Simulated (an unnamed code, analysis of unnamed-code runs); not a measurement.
# V_Cl in SrClF (P4/nmm), charge +1, part 2 of 2

One charge state (+1) of a vacancy in SrClF (P4/nmm), run in a cell of 108 host atoms with 1 Cl taken out.

unnamed code; plane-wave PAW DFT, LDA; relaxation and single points of a defect supercell at fixed charge in a uniform background.

So far: Set-up; Relaxation, LDA.

## (3) Single point

Level of this step: plane-wave PAW DFT, LDA; single point of a charged defect supercell on the structure relaxed with LDA (unnamed code).

This run also reports how far each state near the gap is spread.

qp1.point/input.yaml reads:

```yaml
crystal:
  checkpoint: "../qp1.relax_smeared.run"
  host: checkpoint
total_charge: 1
basis:
  ecutwfc: 420
  xc_grid: 2
hamiltonian:
  xc: lda
kpoints:
  mp_grid: { grid: [1, 1, 1] }
scf:
  occupations: { method: fermi_dirac, width: 0.01 }
  max_iter: 60
output:
  forces: true
  eigenvalues: true
  charged_corrections:
    epsilon: [3.08, 3.08, 3.02]
    static_epsilon: [7.75, 7.75, 7.61]
    defect_position: [0.5, 0.333333, 0.321948]
  eigenstates: { localisation: true }
  populations: true
  band_densities: [{ bands: [v1, v1] }, { bands: [c1, c1] }]
  write_density: true
  write_potential: true
  volumetric_format: npy
checkpoint:
  write: "../qp1.point.run"
  compress: false
  write_wavefunctions: false
  write_every: 100000
```

Started as:

```sh
$ dft run input.yaml --threads 4 --pin off --max-ram 15073MiB --backend cpu --events-out ev --progress --plain --runs-dir out
```

Numbers of over 12 decimals in the logs are rounded to 6 here.

The log of the run:

```text
[...]
Warning: at least one further symmetry operation maps every atom of the structure, as the run holds it, onto an atom to within 2.13e-5 (fractional), and is not used: no operation is sought that the atoms, as the run holds them, miss by more than 2.00e-5, [...]
crystal.checkpoint: the structure is that of <dir>, a `relax` run, at its step 5: its result, under lda at a charge of 1 e; 107 atoms read, 0 with a starting moment; no density is read with it (checkpoint.read); crystal.structure_sha256 for this input is
[...]
Crystal: 107 atoms, lattice volume = 1975.673 Å³
Basis set: ecut = 420 eV, 38661 PW (Γ), exchange–correlation on 162×162×192 points (8 copies of the dense FFT grid, shifted against one another)
Bands: 535, of which v1, the nominal top of the filled ones, is band 428 counted from 1 (427 counted from 0)
Symmetry: 1 space group operations
[...]
k-points: 1
[...]
SCF iter   1: F=—  HF=-189380.265255 eV  |F-HF|=—  |Δ(HF+E_count)|=         —  Δρ=1.13e-2  dr2=2.06e0  ethr=1.77e-3  ⟨swp⟩=8.0  Hψ=2842  notcnv=0  defer=84
[...]
SCF iter   9: F=-189379.670047 eV  HF=-189379.670046 eV  |F-HF|=1.93e-8  |Δ(HF+E_count)|=   2.60e-7  Δρ=1.12e-6  dr2=3.57e-8  ethr=1.17e-11  ⟨swp⟩=27.0  Hψ=5942  notcnv=0
SCF 1 converged in 9 iterations: F = -189379.670047 eV  dr2 = 3.57e-8
[...]
SCF converged after 9 iterations
Free energy (F): -189379.670047 eV
[...]
Internal energy: -189379.670047 eV  (E = F + TS)
E sigma→0 (E₀):  -189379.670047 eV
Fermi energy:    7.591554 eV
[...]
--- Forces (eV/Å), atoms counted from 1 ---
  atom   1  Sr    -0.00009662     0.00111095    -0.00154792
  atom   2  Sr     0.00079267     0.00026416     0.00122580
  [... 34 atoms left out ...]
  atom  37  Sr     0.00017709     0.00002618    -0.00105306
  [... 9 atoms left out ...]
  atom  47  F      0.00031037    -0.00012928     0.00065580
  [... 1 atom left out ...]
  atom  49  Sr     0.00053445    -0.00043765    -0.00032990
  atom  50  Sr     0.00018924     0.00007957    -0.00516505
  atom  51  Cl    -0.00010164    -0.00008331    -0.00027193
  [... 6 atoms left out ...]
  atom  58  F     -0.00028113     0.00012871     0.00051648
  atom  59  F     -0.00036400     0.00037011     0.00112309
  [... 12 atoms left out ...]
  atom  72  Sr    -0.00028122     0.00033792    -0.00071883
  [... 11 atoms left out ...]
  atom  84  Sr     0.00008764     0.00001378    -0.00114545
  [... 10 atoms left out ...]
  atom  95  F      0.00055670    -0.00031681     0.00096203
  [... 12 atoms left out ...]
  max |Σ_I F_I| component: 2.24e-5 eV/Å
[...]
F Makov-Payne    = n/a  (the rows are of the electrons' constant alone; dft place-levels tells what screens the charge)
[...]
--- Band table (eV) ---
[...]
--- Löwdin populations: 107 sites ---
  site symbol       q [e]
     0     Sr      8.3285
     1     Sr      8.3257
  [... 34 atoms left out ...]
    36     Sr      8.3124
  [... 9 atoms left out ...]
    46      F      7.7649
  [... 1 atom left out ...]
    48     Sr      8.3124
    49     Sr      8.3176
    50     Cl      7.6820
  [... 6 atoms left out ...]
    57      F      7.7649
    58      F      7.7649
  [... 12 atoms left out ...]
    71     Sr      8.3124
  [... 11 atoms left out ...]
    83     Sr      8.3124
  [... 10 atoms left out ...]
    94      F      7.7649
  [... 12 atoms left out ...]
  spilling = 0.009308 (of n_electrons = 856.000000)
--- Band densities, each state counted as filled ---
  window                                       electrons  max residual (eV)  cut levels
  bands: [v1, v1]                               2.000000             1.8e-9           1
  bands: [c1, c1]                               2.000000             2.6e-4           0
```

The job ended after 53 s (4 threads of Arm Neoverse V1, shared host; peak memory 2.7 GiB; 3.4 min of CPU time).

From eigenstates.tsv, first k-point; energies on the run's zero. The participation number counts the atoms that a state is spread over, of 107; bands count from 0.

```tsv
spin	band	energy (eV)	occupation	participation	largest share on	share
both	422	4.968	2.00	25.8	Cl51	0.06
both	423	4.968	2.00	25.8	Cl40	0.06
both	424	4.973	2.00	17.5	Cl10	0.09
both	425	5.034	2.00	45.9	Cl28	0.05
both	426	5.064	2.00	28.5	Cl10	0.06
both	427	5.064	2.00	28.5	Cl69	0.06
both	428	10.112	0.00	17.5	Sr37	0.07
both	429	10.625	0.00	91.3	Sr55	0.02
both	430	11.449	0.00	94.8	Sr37	0.02
both	431	11.449	0.00	79.9	Cl28	0.02
both	432	11.531	0.00	80.6	Sr43	0.02
```

Under LDA at the zone centre alone, the highest filled state is spread over 28 of 107 atoms, and the lowest empty one, 5.05 eV above it, is spread over 18 of 107 atoms.

Löwdin populations of the atoms near the centre, and their excess over far atoms of the same element, which can also hold differences between inequivalent host sites (the log counts sites from 0):

```tsv
atom	distance from the centre (Å)	electrons	excess
F59	3.01	7.765	0.001
F58	3.01	7.765	0.001
F47	3.02	7.765	0.001
F95	3.02	7.765	0.001
Sr49	3.13	8.312	-0.016
Sr37	3.14	8.312	-0.016
Sr84	3.14	8.312	-0.016
Sr72	3.15	8.312	-0.016
```

Smooth density of the highest filled band in the ac plane at fractional y = 0.333, through the centre, with atoms of Sr and Cl and F within 0.45 Å of it.

Ten steps, logarithmic in the rise over the least value, from '0' (0.00 × 1e-2 Å⁻³) to '9' (2.87 × 1e-2 Å⁻³), each cell a mean:
```
2100000001443100000002343000000002
0000001210000011000100000122100000
0123325653101245425532002466424320
0257868985201478868863014699678641
0368987975201479869863013688699741
0146763442100245435531001343477530
0001220000000001000100000000122100
0000000000000000000000000000000000
0000000100000000000000000001000000
0001312310000001102100000023022000
0000210100000000000000000011021000
5410000000023100000002310000000035
3310000000241000000000331000000023
0000000000000000000000000000000000
0013321221000000000000000121133210
0135654653100000000000002455366420
0135635653100000000000002466356420
0012203431000000000000000234212100
0000000000000000000000000000000000
0000000000000000000000000000000000
0000000000000000000000000000000000
0000100100000001101000000001011000
0000000000001000000000000000000000
4300000002555200000014553100000014
```
Columns run along a (12.1 Å), rows up along c (13.6 Å). Atoms in or near the plane, at fractional coordinates: Sr at (0.17, 0.10), Cl at (0.17, 0.32), F at (0.00, 0.00), Sr at (0.17, 0.60), Cl at (0.17, 0.82), F at (0.00, 0.50), Sr at (0.50, 0.09), F at (0.33, 0.00), Sr at (0.50, 0.60), Cl at (0.50, 0.82), F at (0.34, 0.49), Sr at (0.83, 0.10), Cl at (0.83, 0.32), F at (0.67, 0.00) and more.

Smooth density of the lowest empty band in the ac plane at fractional y = 0.333, through the centre, with atoms of Sr and Cl and F within 0.45 Å of it.

Ten steps, logarithmic in the rise over the least value, from '0' (0.000 Å⁻³) to '9' (0.059 Å⁻³), each cell a mean:
```
0000000000022013444201310000000000
0000000000000001222100000000000000
0000000000000000000000000000000000
0000000000000000000000000000000000
0000000000000000000000000000000000
0000000000000000000000000000000000
0000000000000001111000000000000000
0000000000000001121100000000000000
0011000000000000010000000000001100
0000011001211001222000122101100000
0000011023432000111001243210110000
1000000123675303443204675310000000
1000000011289535666427961100000000
0000000000134577888765421000000000
2211001002467899999988754101100112
2222113203678999999998865212212222
2222212203578999999998764212212222
1111001102467889999987653101100111
0000000001245678999876431000000000
0000000000012467888653200000000000
0000001100000123554310000001100000
0000001100000135445421000001100000
0000000000000013675210000000000000
0000000000111014676300110000000000
```
Columns run along a (12.1 Å), rows up along c (13.6 Å). Atoms in or near the plane, at fractional coordinates: Sr at (0.17, 0.10), Cl at (0.17, 0.32), F at (0.00, 0.00), Sr at (0.17, 0.60), Cl at (0.17, 0.82), F at (0.00, 0.50), Sr at (0.50, 0.09), F at (0.33, 0.00), Sr at (0.50, 0.60), Cl at (0.50, 0.82), F at (0.34, 0.49), Sr at (0.83, 0.10), Cl at (0.83, 0.32), F at (0.67, 0.00) and more.

Electrostatic potential energy in the ac plane at fractional y = 0.333, through the centre, with atoms of Sr and Cl and F within 0.45 Å of it. With pseudopotentials it is smooth inside the atoms' cores, unlike the true potential.

Values in eV, 13 rows by 16 columns, each cell a mean:
```
 -6  11  11  11   6 -12   8  10  10  10  -8   0  11  11  11   0
 10   8 -11  -3  10  10  10  -5 -11   8  10  11   2 -13   4  11
 12   3 -34 -21  10  12   9 -23 -33   5  11  11  -9 -37  -7  11
 12  10   6   8  11  12  11   8   7  10  12  11   9   6   9  12
 10  -1 -44 -27   6  10   5 -29 -41   1  10   8 -14 -48 -11   9
  4  -5 -60 -40   5   7   4 -45 -60  -3   7   7 -23 -65 -19   5
-25   9   6   8   2 -32  -1   7   6   7 -29  -8   8   6   9 -13
  9  11   8   9  11   6  10  11  11  11   6  10  10   7  10  10
 11   2 -37 -23   9  10  10  10  10  10  10  10 -10 -40  -8  11
 12   9  -8  -1  11  12  11  10  10  11  12  12   4 -10   5  12
 11   7  -4   0   9  11   9   4   3   8  11  10   4  -5   4  10
  9  -8 -80 -55   4  10   3 -53 -70  -5  10   7 -33 -86 -27   8
-15   4 -15  -7   1 -17   2 -20 -29   3 -14  -5   0 -18   1  -7
```
Columns run along a (12.1 Å; values clipped at the 3rd and 97th percentile), rows up along c (13.6 Å). Atoms in or near the plane, at fractional coordinates: Sr at (0.17, 0.10), Cl at (0.17, 0.32), F at (0.00, 0.00), Sr at (0.17, 0.60), Cl at (0.17, 0.82), F at (0.00, 0.50), Sr at (0.50, 0.09), F at (0.33, 0.00), Sr at (0.50, 0.60), Cl at (0.50, 0.82), F at (0.34, 0.49), Sr at (0.83, 0.10), Cl at (0.83, 0.32), F at (0.67, 0.00) and more.

From the caveats of place-levels on the LDA run of this state at the zone centre alone, each cut to its opening words:

- charge +1: its only k-point is the zone centre, where a defect's energies can be off by tenths of an eV or more
- charge +1: its displacements don't fall off away from the defect: farther atoms stand 0.017 Å off the host's places

## (4) Summary of results

```
charge                                                                 : +1
total moment                                                           : none, the run has no spin polarisation
energy gained in the first finished relaxation of this state as set up : 2.63 eV, from the randomly displaced start
largest displacement from the ideal sites                              : 0.18 Å
atoms nearest to the centre                                            : F 3.01, F 3.01, F 3.02, F 3.02, Sr 3.13, Sr 3.14, Sr 3.14, Sr 3.15, Sr 3.17 Å
correction by place-levels, image charge and alignment (LDA)           : 0.10 eV
highest filled state at the first k-point                              : spread over 28 of 107 atoms
lowest empty state at the first k-point                                : 5.05 eV above it, spread over 18 of 107 atoms
```

In words: At charge +1 the cell relaxes by 2.63 eV from its start (a figure that depends in part on that start) in its first finished relaxation; after the last one (LDA) atoms stand up to 0.18 Å from the ideal sites; at the first k-point the highest filled state is spread over 28 of 107 atoms and the lowest empty one lies 5.05 eV above it. place-levels (LDA) holds charge +1 at 0 μB, and puts (+1/0) at 4.50 eV above the valence top, with a gap of 5.53 eV. The energy fell by 2.629 eV from the randomly displaced start; against the sites as typed, Cl40 ends farthest off, by 0.18 Å, once the mean shift is taken out. Against a neutral run at the same places, place-levels reads the difference in charge as narrow (1.67 Å where it is widest against the cell, wide from 2.09 Å); the carrier so read can be that of either run. Limits: sampling at the zone centre alone can move energies of charged and open-shell states by tenths of an eV or more in cells of this size; LDA makes the gap too small and tends to spread out bound carriers.

[Logs are printed without paths, hosts, clocks, repeated set-up lines and the standing remarks that a program may print on its own settings, such as how far it seeks lower states.]

[Hosts, paths, dates, database ids (printed as entryN), source tags and the programs' standing remarks are cut or masked in the printed files.]

[A defect's name tells the site on which it was built; relaxed atoms can leave that site.]

[For some hosts the program warned that the k-mesh of the response run may be too coarse for force constants and the static dielectric constant; such warnings are not shown here.]
